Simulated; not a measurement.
# Charge state +1 of V_Sr-H2 in SrO (Fm-3m)

How does the lattice of SrO (Fm-3m) respond to V_Sr-H2 at charge +1, and which states lie at the filling edge? The model is a cell of 54 host atoms with 1 Sr taken out and 2 H put in.

Main program and level: unnamed code; plane-wave PAW DFT, r2SCAN; relaxation and single points of a defect supercell at fixed charge in a uniform background.

## 1. The structure

The cell holds 55 atoms: 26 Sr, 27 O and 2 H. Cell: a = 10.947 Å, b = 10.947 Å, c = 10.947 Å, α = 60.0°, β = 60.0°, γ = 60.0°. It derives from SrO (space group Fm-3m). Nearest the centre at fractional (0.500, 0.500, 0.500): H55 at 1.58 Å, H54 at 1.58 Å, O29 at 2.58 Å, O47 at 2.58 Å, O35 at 2.58 Å, O33 at 2.58 Å, O51 at 2.58 Å, O45 at 2.58 Å. The cell carries charge +1.

Known beforehand: the electronic dielectric constant, 3.86, and the static one, 21.43, computed on the host (DFPT, PBEsol, on the r2SCAN cell), and a cell off the functional's own equilibrium shifts the ionic part.

The cell's shortest repeat is 10.9 Å.

The run is spin-polarised, with the moment locked to 1 μB.

## 2. Relaxation, r2SCAN

Random displacements of about 0.05 Å break the site symmetry at the start, so that the relaxation can reach a distorted minimum if there is one. Forces are taken at one point at (¼, ¼, ¼). The cell holds 1 electron fewer than the neutral one, with a uniform background that keeps it neutral on the whole. The electron count is odd, so at least one spin is unpaired; this run locks the moment at 1 μB.

File qp1_M1.relax/input.yaml:

```yaml
crystal:
  lattice:
    - [0.0, 7.74040792, 7.74040792]
    - [7.74040792, 0.0, 7.74040792]
    - [7.74040792, 7.74040792, 0.0]
  atoms:
    - { symbol: Sr, position: [0.16666667, 0.16666667, 0.16666667] }
    - { symbol: O, position: [0.0, 0.0, 0.0] }
    - { symbol: Sr, position: [0.16666667, 0.16666667, 0.5] }
    - { symbol: O, position: [0.0, 0.0, 0.33333333] }
    - { symbol: Sr, position: [0.16666667, 0.16666667, 0.83333333] }
    - { symbol: O, position: [0.0, 0.0, 0.66666667] }
    - { symbol: Sr, position: [0.16666667, 0.5, 0.16666667] }
    - { symbol: O, position: [0.0, 0.33333333, 0.0] }
    - { symbol: Sr, position: [0.16666667, 0.5, 0.5] }
    - { symbol: O, position: [0.0, 0.33333333, 0.33333333] }
    - { symbol: Sr, position: [0.16666667, 0.5, 0.83333333] }
    - { symbol: O, position: [0.0, 0.33333333, 0.66666667] }
    - { symbol: Sr, position: [0.16666667, 0.83333333, 0.16666667] }
    - { symbol: O, position: [0.0, 0.66666667, 0.0] }
    - { symbol: Sr, position: [0.16666667, 0.83333333, 0.5] }
    - { symbol: O, position: [0.0, 0.66666667, 0.33333333] }
    - { symbol: Sr, position: [0.16666667, 0.83333333, 0.83333333] }
    - { symbol: O, position: [0.0, 0.66666667, 0.66666667] }
    - { symbol: Sr, position: [0.5, 0.16666667, 0.16666667] }
    - { symbol: O, position: [0.33333333, 0.0, 0.0] }
    - { symbol: Sr, position: [0.5, 0.16666667, 0.5] }
    - { symbol: O, position: [0.33333333, 0.0, 0.33333333] }
    - { symbol: Sr, position: [0.5, 0.16666667, 0.83333333] }
    - { symbol: O, position: [0.33333333, 0.0, 0.66666667] }
    - { symbol: Sr, position: [0.5, 0.5, 0.16666667] }
    - { symbol: O, position: [0.33333333, 0.33333333, 0.0] }
    - { symbol: O, position: [0.33333333, 0.33333333, 0.33333333] }
    - { symbol: Sr, position: [0.5, 0.5, 0.83333333] }
    - { symbol: O, position: [0.33333333, 0.33333333, 0.66666667] }
    - { symbol: Sr, position: [0.5, 0.83333333, 0.16666667] }
    - { symbol: O, position: [0.33333333, 0.66666667, 0.0] }
    - { symbol: Sr, position: [0.5, 0.83333333, 0.5] }
    - { symbol: O, position: [0.33333333, 0.66666667, 0.33333333] }
    - { symbol: Sr, position: [0.5, 0.83333333, 0.83333333] }
    - { symbol: O, position: [0.33333333, 0.66666667, 0.66666667] }
    - { symbol: Sr, position: [0.83333333, 0.16666667, 0.16666667] }
    - { symbol: O, position: [0.66666667, 0.0, 0.0] }
    - { symbol: Sr, position: [0.83333333, 0.16666667, 0.5] }
    - { symbol: O, position: [0.66666667, 0.0, 0.33333333] }
    - { symbol: Sr, position: [0.83333333, 0.16666667, 0.83333333] }
    - { symbol: O, position: [0.66666667, 0.0, 0.66666667] }
    - { symbol: Sr, position: [0.83333333, 0.5, 0.16666667] }
    - { symbol: O, position: [0.66666667, 0.33333333, 0.0] }
    - { symbol: Sr, position: [0.83333333, 0.5, 0.5] }
    - { symbol: O, position: [0.66666667, 0.33333333, 0.33333333] }
    - { symbol: Sr, position: [0.83333333, 0.5, 0.83333333] }
    - { symbol: O, position: [0.66666667, 0.33333333, 0.66666667] }
    - { symbol: Sr, position: [0.83333333, 0.83333333, 0.16666667] }
    - { symbol: O, position: [0.66666667, 0.66666667, 0.0] }
    - { symbol: Sr, position: [0.83333333, 0.83333333, 0.5] }
    - { symbol: O, position: [0.66666667, 0.66666667, 0.33333333] }
    - { symbol: Sr, position: [0.83333333, 0.83333333, 0.83333333] }
    - { symbol: O, position: [0.66666667, 0.66666667, 0.66666667] }
    - { symbol: H, position: [0.602162, 0.397838, 0.602162] }
    - { symbol: H, position: [0.602162, 0.602162, 0.397838] }
  host:
    repeats: [3, 3, 3]
    atoms:
      - { symbol: Sr, position: [0.5, 0.5, 0.5] }
      - { symbol: O, position: [0.0, 0.0, 0.0] }
total_charge: 1
basis:
  ecutwfc: 500
  xc_grid: 2
hamiltonian:
  xc: r2scan
  pseudopotentials: { kind: paw, paw: { folder: soft_1 } }
kpoints:
  mp_grid: { grid: [1, 1, 1], shift: [0.25, 0.25, 0.25] }
magnetization:
  spin_polarized: true
  initial_magnetization: 1
  spin_locking: { lock_magnetization: hard }
scf:
  occupations: { method: fixed }
  max_iter: 80
output:
  forces: true
  charged_corrections:
    epsilon: 3.86
    static_epsilon: 21.43
    defect_position: [0.5, 0.5, 0.5]
relax:
  f_tol: 0.02
  max_steps: 80
  random_displacement: { amplitude: 0.05, seed: 9728 }
checkpoint:
  write: "../qp1_M1.relax.run"
  compress: false
  write_wavefunctions: true
  write_every: 100000
```

Launch:

```sh
$ dft run input.yaml --threads 4 --pin off --max-ram 15073MiB --backend cpu --events-out ev --progress --plain --runs-dir out
```

Numbers of over 12 decimals in the logs are rounded to 6 here.

Log:

```text
[... repeated set-up lines and file paths are left out, and long positions are rounded to six places ...]
Warning: This run holds its total moment fixed (magnetization.spin_locking.lock_magnetization: hard) and mixes its density by anderson or broyden (scf.mixing.algorithm, typed or taken by auto). [...]
Engine: dft, aarch64-unknown-linux-gnu
Pseudopotentials: kind: paw
Pseudopotential: Sr, paw, valence charge 10, recommended cutoff 500 eV (meta_gga), soft_1/Sr.paw
Pseudopotential: O, paw, valence charge 6, recommended cutoff 500 eV (meta_gga), soft_1/O.paw
Pseudopotential: H, paw, valence charge 1, recommended cutoff 500 eV (meta_gga), soft_1/H.paw
Functional definition: r2SCAN
  parameter k0 = 0.174
  parameter k1 = 0.065
  parameter a1 = 4.9479
  exchange = r2scan_x(k0 = k0, k1 = k1, a1 = a1)
  correlation = r2scan_c
Crystal: 55 atoms, lattice volume = 927.516 Å³
Basis set: ecut = 500 eV, 23505 PW (Γ), exchange–correlation on 160×160×160 points (8 copies of the dense FFT grid, shifted against one another)
Bands: 267, of which v1, the nominal top of the filled ones, is band 212 counted from 1 (211 counted from 0)
Symmetry: 1 space group operations
k-points: 1
Non-local potential: Sr, projectors of the file, l = 0: 3, l = 1: 2, l = 2: 2
Non-local potential: O, projectors of the file, l = 0: 2, l = 1: 2, l = 2: 1
Non-local potential: H, projectors of the file, l = 0: 2, l = 1: 1
PAW form: soft (Blöchl's): semilocal exchange-correlation on the pseudo side does not see the compensation charge
PAW frozen core: Sr, regenerated for the run's functional (the file was generated under x = pbe(κ = 0.804, μ = 0.219515), c = pbe(β = 0.066725))
PAW frozen core: O, regenerated for the run's functional (the file was generated under x = pbe(κ = 0.804, μ = 0.219515), c = pbe(β = 0.066725))
PAW one-centre angular grid: Sr, 302 points (default); XC on 160 Gauss nodes
PAW one-centre angular grid: O, 302 points (default); XC on 160 Gauss nodes
PAW one-centre angular grid: H, 302 points (default); XC on 160 Gauss nodes
Initial density: superposition of atomic densities (chi_scale 0.1, normalization cell, long waves kept (reshape's long-wave potential 0.25 eV rms))
Starting moments: Σ|m| = 1 μB on 55 of 55 sites
Initial wavefunctions: pseudopotential atomic-orbital guess
Functional: x = r2scan, c = r2scan; τ floored in thin density (d = 2e-4 eV/Å³)
SCF iter   1: F=—  HF=-107915.298639 eV  |F-HF|=—  |Δ(HF+E_count)|=         —  Δρ=3.84e-2 (↑3.46e-2 ↓3.84e-2)  dr2=5.32e1  dr2_τ=5.29e-1  dr2_m=2.92e-1  M=1.000 μB ∫|m|=1.098 μB  β_m=1.20  ethr=3.10e-3  ⟨swp⟩=17.0  Hψ=3806  notcnv=0  defer=110
preconditioner: auto → Resta (q_TF=auto, 2.394 Å⁻¹)  ε∞=3.1  [insulator: Δε(μ)=0.111 eV  Ē_g=16.208 eV  n_scr=180 (ndim 8)  ℏωp=23.5 eV  f_vac=0.000  ε∞_Penn≈3.1]
spin=Collinear: Resta preconditioning applied to the charge; magnetization (m = ρ↑ − ρ↓) channel mixes plain (no charge-response kernel on spin).
SCF iter   2: F=—  HF=-107910.505665 eV  |F-HF|=—  |Δ(HF+E_count)|=    4.79e0  Δρ=2.11e-2 (↑1.69e-2 ↓2.11e-2)  dr2=1.73e1  dr2_τ=2.15e-1  dr2_m=3.94e-1  M=1.000 μB ∫|m|=1.251 μB  β_m=1.20  ethr=3.10e-3  ⟨swp⟩=4.5  Hψ=1053  notcnv=0  defer=104  κ⁻¹=1.0e0(r=1)
SCF iter   3: F=—  HF=-107909.732413 eV  |F-HF|=—  |Δ(HF+E_count)|=   7.73e-1  Δρ=1.97e-2 (↑1.19e-2 ↓1.97e-2)  dr2=1.04e1  dr2_τ=1.24e-1  dr2_m=6.61e-1  M=1.000 μB ∫|m|=1.330 μB  β_m=1.20  ethr=3.10e-3  ⟨swp⟩=4.0  Hψ=777  notcnv=0  defer=106  κ⁻¹=4.0e-1(r=2)
SCF iter   4: F=—  HF=-107909.937498 eV  |F-HF|=—  |Δ(HF+E_count)|=   2.05e-1  Δρ=1.25e-2 (↑8.91e-3 ↓1.25e-2)  dr2=5.71e0  dr2_τ=4.56e-2  dr2_m=1.55e-1  M=1.000 μB ∫|m|=1.313 μB  β_m=1.20  ethr=2.45e-3  ⟨swp⟩=2.0  Hψ=759  notcnv=0  defer=104  κ⁻¹=6.6e-2(r=3)
SCF iter   5: F=—  HF=-107910.176366 eV  |F-HF|=—  |Δ(HF+E_count)|=   2.39e-1  Δρ=1.70e-2 (↑5.61e-3 ↓1.70e-2)  dr2=4.51e0  dr2_τ=8.64e-2  dr2_m=6.06e-1  M=1.000 μB ∫|m|=1.341 μB  β_m=1.20  ethr=1.35e-3  ⟨swp⟩=6.0  Hψ=731  notcnv=0  defer=106  κ⁻¹=3.8e-2(r=4)
SCF iter   6: F=—  HF=-107910.235893 eV  |F-HF|=—  |Δ(HF+E_count)|=   5.95e-2  Δρ=1.03e-2 (↑3.03e-3 ↓1.03e-2)  dr2=1.79e0  dr2_τ=2.24e-2  dr2_m=1.96e-1  M=1.000 μB ∫|m|=1.282 μB  β_m=1.20  ethr=1.07e-3  ⟨swp⟩=5.0  Hψ=855  notcnv=0  defer=106  κ⁻¹=7.8e-3(r=5)
SCF iter   7: F=—  HF=-107910.224092 eV  |F-HF|=—  |Δ(HF+E_count)|=   1.18e-2  Δρ=1.17e-2 (↑2.67e-3 ↓1.17e-2)  dr2=1.82e0  dr2_τ=3.65e-2  dr2_m=2.99e-1  M=1.000 μB ∫|m|=1.299 μB  β_m=1.20  ethr=4.22e-4  ⟨swp⟩=4.5  Hψ=643  notcnv=0  defer=107  κ⁻¹=6.4e-3(r=6)
SCF iter   8: F=—  HF=-107910.206884 eV  |F-HF|=—  |Δ(HF+E_count)|=   1.72e-2  Δρ=5.64e-3 (↑1.80e-3 ↓5.64e-3)  dr2=5.31e-1  dr2_τ=5.82e-3  dr2_m=5.88e-2  M=1.000 μB ∫|m|=1.234 μB  β_m=1.20  ethr=4.22e-4  ⟨swp⟩=3.5  Hψ=581  notcnv=0  defer=107  κ⁻¹=1.2e-3(r=7)
SCF iter   9: F=—  HF=-107910.212719 eV  |F-HF|=—  |Δ(HF+E_count)|=   5.84e-3  Δρ=6.16e-3 (↑1.54e-3 ↓6.16e-3)  dr2=5.58e-1  dr2_τ=8.93e-3  dr2_m=7.78e-2  M=1.000 μB ∫|m|=1.245 μB  β_m=1.20  ethr=1.26e-4  ⟨swp⟩=4.5  Hψ=589  notcnv=0  defer=107  κ⁻¹=8.1e-4(r=8)
SCF iter  10: F=—  HF=-107910.233185 eV  |F-HF|=—  |Δ(HF+E_count)|=   2.05e-2  Δρ=1.03e-2 (↑1.03e-3 ↓1.03e-2)  dr2=1.36e0  dr2_τ=2.18e-2  dr2_m=2.29e-1  M=1.000 μB ∫|m|=1.281 μB  β_m=1.20  ethr=1.26e-4  ⟨swp⟩=4.5  Hψ=603  notcnv=0  defer=107  κ⁻¹=1.0e-3(r=8)
SCF iter  11: F=—  HF=-107910.219753 eV  |F-HF|=—  |Δ(HF+E_count)|=   1.34e-2  Δρ=7.40e-3 (↑7.55e-4 ↓7.40e-3)  dr2=7.80e-1  dr2_τ=1.06e-2  dr2_m=1.15e-1  M=1.000 μB ∫|m|=1.246 μB  β_m=1.20  ethr=1.26e-4  ⟨swp⟩=2.0  Hψ=471  notcnv=0  defer=107  κ⁻¹=3.1e-4(r=8)
SCF iter  12: F=—  HF=-107910.239925 eV  |F-HF|=—  |Δ(HF+E_count)|=   2.02e-2  Δρ=1.04e-2 (↑5.44e-4 ↓1.04e-2)  dr2=1.54e0  dr2_τ=2.16e-2  dr2_m=2.31e-1  M=1.000 μB ∫|m|=1.279 μB  β_m=1.20  ethr=1.26e-4  ⟨swp⟩=2.0  Hψ=509  notcnv=0  defer=107  κ⁻¹=3.1e-4(r=8)
SCF iter  13: F=—  HF=-107910.225361 eV  |F-HF|=—  |Δ(HF+E_count)|=   1.46e-2  Δρ=5.32e-3 (↑3.19e-4 ↓5.32e-3)  dr2=3.96e-1  dr2_τ=5.70e-3  dr2_m=6.03e-2  M=1.000 μB ∫|m|=1.227 μB  β_m=1.20  ethr=1.26e-4  ⟨swp⟩=1.0  Hψ=499  notcnv=0  defer=107  κ⁻¹=1.5e-4(r=8)
SCF iter  14: F=—  HF=-107910.224721 eV  |F-HF|=—  |Δ(HF+E_count)|=   6.40e-4  Δρ=5.77e-3 (↑2.53e-4 ↓5.77e-3)  dr2=4.78e-1  dr2_τ=6.65e-3  dr2_m=7.03e-2  M=1.000 μB ∫|m|=1.234 μB  β_m=1.20  ethr=9.37e-5  ⟨swp⟩=1.0  Hψ=432  notcnv=0  defer=107  κ⁻¹=6.1e-5(r=8)
SCF iter  15: F=—  HF=-107910.224125 eV  |F-HF|=—  |Δ(HF+E_count)|=   5.96e-4  Δρ=5.78e-3 (↑1.52e-4 ↓5.78e-3)  dr2=4.74e-1  dr2_τ=6.63e-3  dr2_m=7.11e-2  M=1.000 μB ∫|m|=1.226 μB  β_m=1.20  ethr=9.37e-5  ⟨swp⟩=1.0  Hψ=432  notcnv=0  defer=107  κ⁻¹=5.8e-5(r=8)
[...]
SCF iter   7: F=—  HF=-107911.458915 eV  |F-HF|=—  |Δ(HF+E_count)|=   3.65e-8  Δρ=7.61e-6 (↑3.53e-6 ↓7.61e-6)  dr2=9.74e-7  dr2_τ=1.80e-8  dr2_m=1.02e-7  M=1.000 μB ∫|m|=1.231 μB  β_m=1.20  ethr=4.55e-10  ⟨swp⟩=2.0  Hψ=602  notcnv=0  defer=99  κ⁻¹=8.5e-4(r=6)
SCF iter   8: F=—  HF=-107911.458915 eV  |F-HF|=—  |Δ(HF+E_count)|=   4.50e-8  Δρ=4.10e-6 (↑2.06e-6 ↓4.10e-6)  dr2=2.95e-7  dr2_τ=5.09e-9  dr2_m=2.69e-8  M=1.000 μB ∫|m|=1.231 μB  β_m=1.20  ethr=2.30e-10  ⟨swp⟩=2.0  Hψ=689  notcnv=0  defer=99  κ⁻¹=1.2e-4(r=7)
SCF iter   9: F=—  HF=-107911.458915 eV  |F-HF|=—  |Δ(HF+E_count)|=   1.95e-8  Δρ=2.83e-6 (↑1.21e-6 ↓2.83e-6)  dr2=1.43e-7  dr2_τ=2.38e-9  dr2_m=1.32e-8  M=1.000 μB ∫|m|=1.231 μB  β_m=1.20  ethr=6.97e-11  ⟨swp⟩=2.0  Hψ=597  notcnv=0  defer=99  κ⁻¹=7.0e-5(r=8)
SCF iter  10: F=—  HF=-107911.458915 eV  |F-HF|=—  |Δ(HF+E_count)|=   1.19e-8  Δρ=2.73e-6 (↑6.97e-7 ↓2.73e-6)  dr2=1.07e-7  dr2_τ=1.98e-9  dr2_m=1.52e-8  M=1.000 μB ∫|m|=1.231 μB  β_m=1.20  ethr=2.36e-11  ⟨swp⟩=4.0  Hψ=1530  notcnv=0  κ⁻¹=2.2e-4(r=8)
SCF iter  11: F=—  HF=-107911.458915 eV  |F-HF|=—  |Δ(HF+E_count)|=  3.78e-10  Δρ=8.72e-7 (↑5.06e-7 ↓8.72e-7)  dr2=1.09e-8  dr2_τ=2.43e-10  dr2_m=1.28e-9  M=1.000 μB ∫|m|=1.231 μB  β_m=1.20  ethr=2.36e-11  ⟨swp⟩=3.5  Hψ=1241  notcnv=0  κ⁻¹=1.2e-4(r=8)
SCF iter  12: F=-107911.458915 eV  HF=-107911.458915 eV  |F-HF|=3.93e-10  |Δ(HF+E_count)|=   1.75e-9  Δρ=4.61e-7 (↑3.38e-7 ↓4.61e-7)  dr2=3.84e-9  dr2_τ=7.05e-11  dr2_m=2.22e-10  M=1.000 μB ∫|m|=1.231 μB  ethr=2.58e-12  ⟨swp⟩=3.0  Hψ=1105  notcnv=0
SCF 8 converged in 12 iterations: F = -107911.458915 eV  dr2 = 3.84e-9
relax step   8: F+E_penalty+E_count = -107911.45891479 eV  Δ(F+E_penalty+E_count) = -1.289e-4 eV  max|allowed force component| = 1.263e-2 eV/Å  Δτ_max = 0.0024 Å  (12 SCF iters, accepted)
NSCF: frozen V_eff on 1 k-points
the band table was solved once a step of the walk had ended and its energy, with any forces and stress, was formed, with the checks that follow a solve (2893 applications of the Hamiltonian). They found nothing against the state; [...]
iter 1 solved again at ethr=1.00e-12 eV; its pass at ethr=3.10e-3 eV (dr2=3.97e-9 eV) is discarded
SCF iter   1: F=—  HF=-107911.458915 eV  |F-HF|=—  |Δ(HF+E_count)|=         —  Δρ=4.62e-7 (↑3.38e-7 ↓4.62e-7)  dr2=3.88e-9  dr2_τ=7.11e-11  dr2_m=2.22e-10  M=1.000 μB ∫|m|=1.231 μB  β_m=1.20  ethr=1.00e-12  ⟨swp⟩=2.0  Hψ=1910  notcnv=0
SCF iter   2: F=-107911.458915 eV  HF=-107911.458915 eV  |F-HF|=5.09e-10  |Δ(HF+E_count)|=  2.33e-10  Δρ=2.85e-7 (↑2.52e-7 ↓2.85e-7)  dr2=1.55e-9  dr2_τ=3.68e-11  dr2_m=8.76e-11  M=1.000 μB ∫|m|=1.231 μB  ethr=1.00e-12  ⟨swp⟩=2.0  Hψ=913  notcnv=0
SCF 9 converged in 2 iterations: F = -107911.458915 eV  dr2 = 1.55e-9
NSCF: frozen V_eff on 1 k-points
the band table was solved once a step of the walk had ended and its energy, with any forces and stress, was formed, with the checks that follow a solve (1893 applications of the Hamiltonian). They found nothing against the state; [...]
SCF converged after 2 iterations
Stability not checked: this state was not tested for a lower state beside it, because the mixer in use, unlike msr1, does not test its closes by its own steps (another_mixer; see scf.mixing.algorithm and scf.lower_state_search)
Magnetization: 1.0000 μB (212.0000 up, 211.0000 down)
Absolute magnetization: 1.2293 μB (∫|ρ↑−ρ↓|, with the PAW one-centre terms)
Spin contamination: 0.0053 ħ² per cell (⟨S²⟩ above its minimum at these occupations)
Per-site moments (μB) at R_I (Å): [(-0.000307219, 1.063446), (0.125791, 1.039771), (-0.000324206, 1.063037), [... 52 left out ...]
Free energy (F): -107911.458915 eV
Harris-Foulkes:  -107911.458915 eV  (|F-HF|=5.09e-10)
Internal energy: -107911.458915 eV  (E = F + TS)
E sigma→0 (E₀):  -107911.458915 eV
Fermi energy:    7.130556 (↑ 7.105120, ↓ 7.130556) eV
--- Per-component energies (eV) ---
  E_band       = -2020.489002
  E_kinetic    = 10727.952018
  E_local      = -24357.314573  (includes V_loc(G=0)·N_el)
  E_nonlocal   = 7442.317886
  E_hartree    = 6683.364019
  E_xc         = -6267.770507
  E_vxc        = -7284.571729  (∫ρ·V_xc dr)
  E_paw        = -74949.312079  (= ΣΔE_a)
  E_vpaw       = -2335.496325  (= ΣTr[D̂ρ^β])
  E_aug_tail   = 0.007178  (compensation charges beyond the density's cutoff)
  E_vtau       = 419.888023  (kinetic-family band-sum trace: ∫τ·v_τ [+ j·A + Jᵃ·Aᵃ] dr)
  E_ewald      = -27186.043505
  E_core_change = -4.659352  (= ΣΔE_core)
  E_smearing   = -0.000000  (= −TS)
  E_closure    = 0.000000  (closes the sum)
  E_deformation_potential = 18.066461  (in the stress; not in F)
  Σ components = -107911.458915   (vs F -107911.458915, Δ=0.00e0)
--- Forces (eV/Å), atoms counted from 1 ---
  atom   1  Sr     0.00138509    -0.00216288    -0.00085333
  atom   2  O     -0.00036701    -0.00077297     0.00285862
  [... 6 atoms left out ...]
  atom   9  Sr     0.00150680     0.00262505     0.00232301
  [... 5 atoms left out ...]
  atom  15  Sr     0.00286847    -0.00191679    -0.00074445
  [... 13 atoms left out ...]
  atom  29  O     -0.00127438     0.00085671     0.00282166
  [... 3 atoms left out ...]
  atom  33  O     -0.00130064     0.00079920     0.00145426
  [... 1 atom left out ...]
  atom  35  O      0.00275179     0.00083734    -0.00111334
  [... 9 atoms left out ...]
  atom  45  O     -0.00244071    -0.00111802    -0.00049904
  [... 1 atom left out ...]
  atom  47  O      0.00062796    -0.00689764    -0.00101239
  [... 3 atoms left out ...]
  atom  51  O      0.00033365    -0.00024867    -0.01113948
  [... 2 atoms left out ...]
  atom  54  H     -0.00064362     0.00722806     0.00073779
  atom  55  H      0.00019818    -0.00047320     0.01244682
  max |Σ_I F_I| component: 9.73e-3 eV/Å
--- Charged-cell corrections in eV (Makov–Payne, q = +1.000 e, ε = 21.430) ---
  F (periodic)     = -107911.458915  (uncorrected; the corrections below are reported, never added to it)
  E_corr1          = +0.099502  (monopole, q²α_M/2εL)
  F Makov-Payne    = -107911.359413  (F + E_corr1; no measured alignment; for a localised charge, not one spread in a band: unchecked)
  no potential alignment in this run, which stands beside a crystal: run the host's input off dft write-host-input, and read the two finished runs by dft place-levels (neither reads a slab, a wire or a sheet, whose cell leaves a vacuum)
--- Band table (eV) ---
  k-point 0 ↑: bands = ["-26.3190", "-26.2867", "-26.2472", "-26.1566", [... 259 left out ...] "15.2712", "15.3220", "15.3287", "15.6121"]
  k-point 0 ↓: bands = ["-26.3196", "-26.2874", "-26.2474", "-26.1576", [... 259 left out ...] "15.2802", "15.3311", "15.3316", "15.6228"]
--- Relaxed structure (8 steps of the walk, 8 accepted, 0 SCFs on fresh bases) ---
  F+E_penalty+E_count = -107911.45891479 eV   max|allowed force component| = 1.263e-2 eV/Å
  atoms:
    - { symbol: Sr, position: [0.167262, 0.166033, 0.166670] }
    - { symbol: O, position: [-0.009556, 0.000710, 0.001416] }
    [... 6 atoms left out ...]
    - { symbol: Sr, position: [0.178236, 0.499356, 0.499986] }
    [... 5 atoms left out ...]
    - { symbol: Sr, position: [0.175706, 0.825976, 0.499013] }
    [... 13 atoms left out ...]
    - { symbol: O, position: [0.323426, 0.318866, 0.681137] }
    [... 3 atoms left out ...]
    - { symbol: O, position: [0.323443, 0.680488, 0.319513] }
    [... 1 atom left out ...]
    - { symbol: O, position: [0.323191, 0.679353, 0.679931] }
    [... 9 atoms left out ...]
    - { symbol: O, position: [0.681681, 0.320828, 0.321478] }
    [... 1 atom left out ...]
    - { symbol: O, position: [0.664663, 0.335824, 0.663789] }
    [... 3 atoms left out ...]
    - { symbol: O, position: [0.664648, 0.663181, 0.336427] }
    [... 2 atoms left out ...]
    - { symbol: H, position: [0.596482, 0.391878, 0.607374] }
    - { symbol: H, position: [0.596559, 0.606647, 0.392526] }
```

It took 9.6 min on 4 threads of Arm Neoverse V1, shared host; peak memory 3.8 GiB; 38 min of CPU time.

(Continued in part 2 of 2.)

[Logs are printed without paths, hosts, clocks, repeated set-up lines and the standing remarks that a program may print on its own settings, such as how far it seeks lower states.]

[Hosts, paths, dates, database ids (printed as entryN), source tags and the programs' standing remarks are cut or masked in the printed files.]

[A defect's name tells the site on which it was built; relaxed atoms can leave that site.]

[For some hosts the program warned that the k-mesh of the response run may be too coarse for force constants and the static dielectric constant; such warnings are not shown here.]
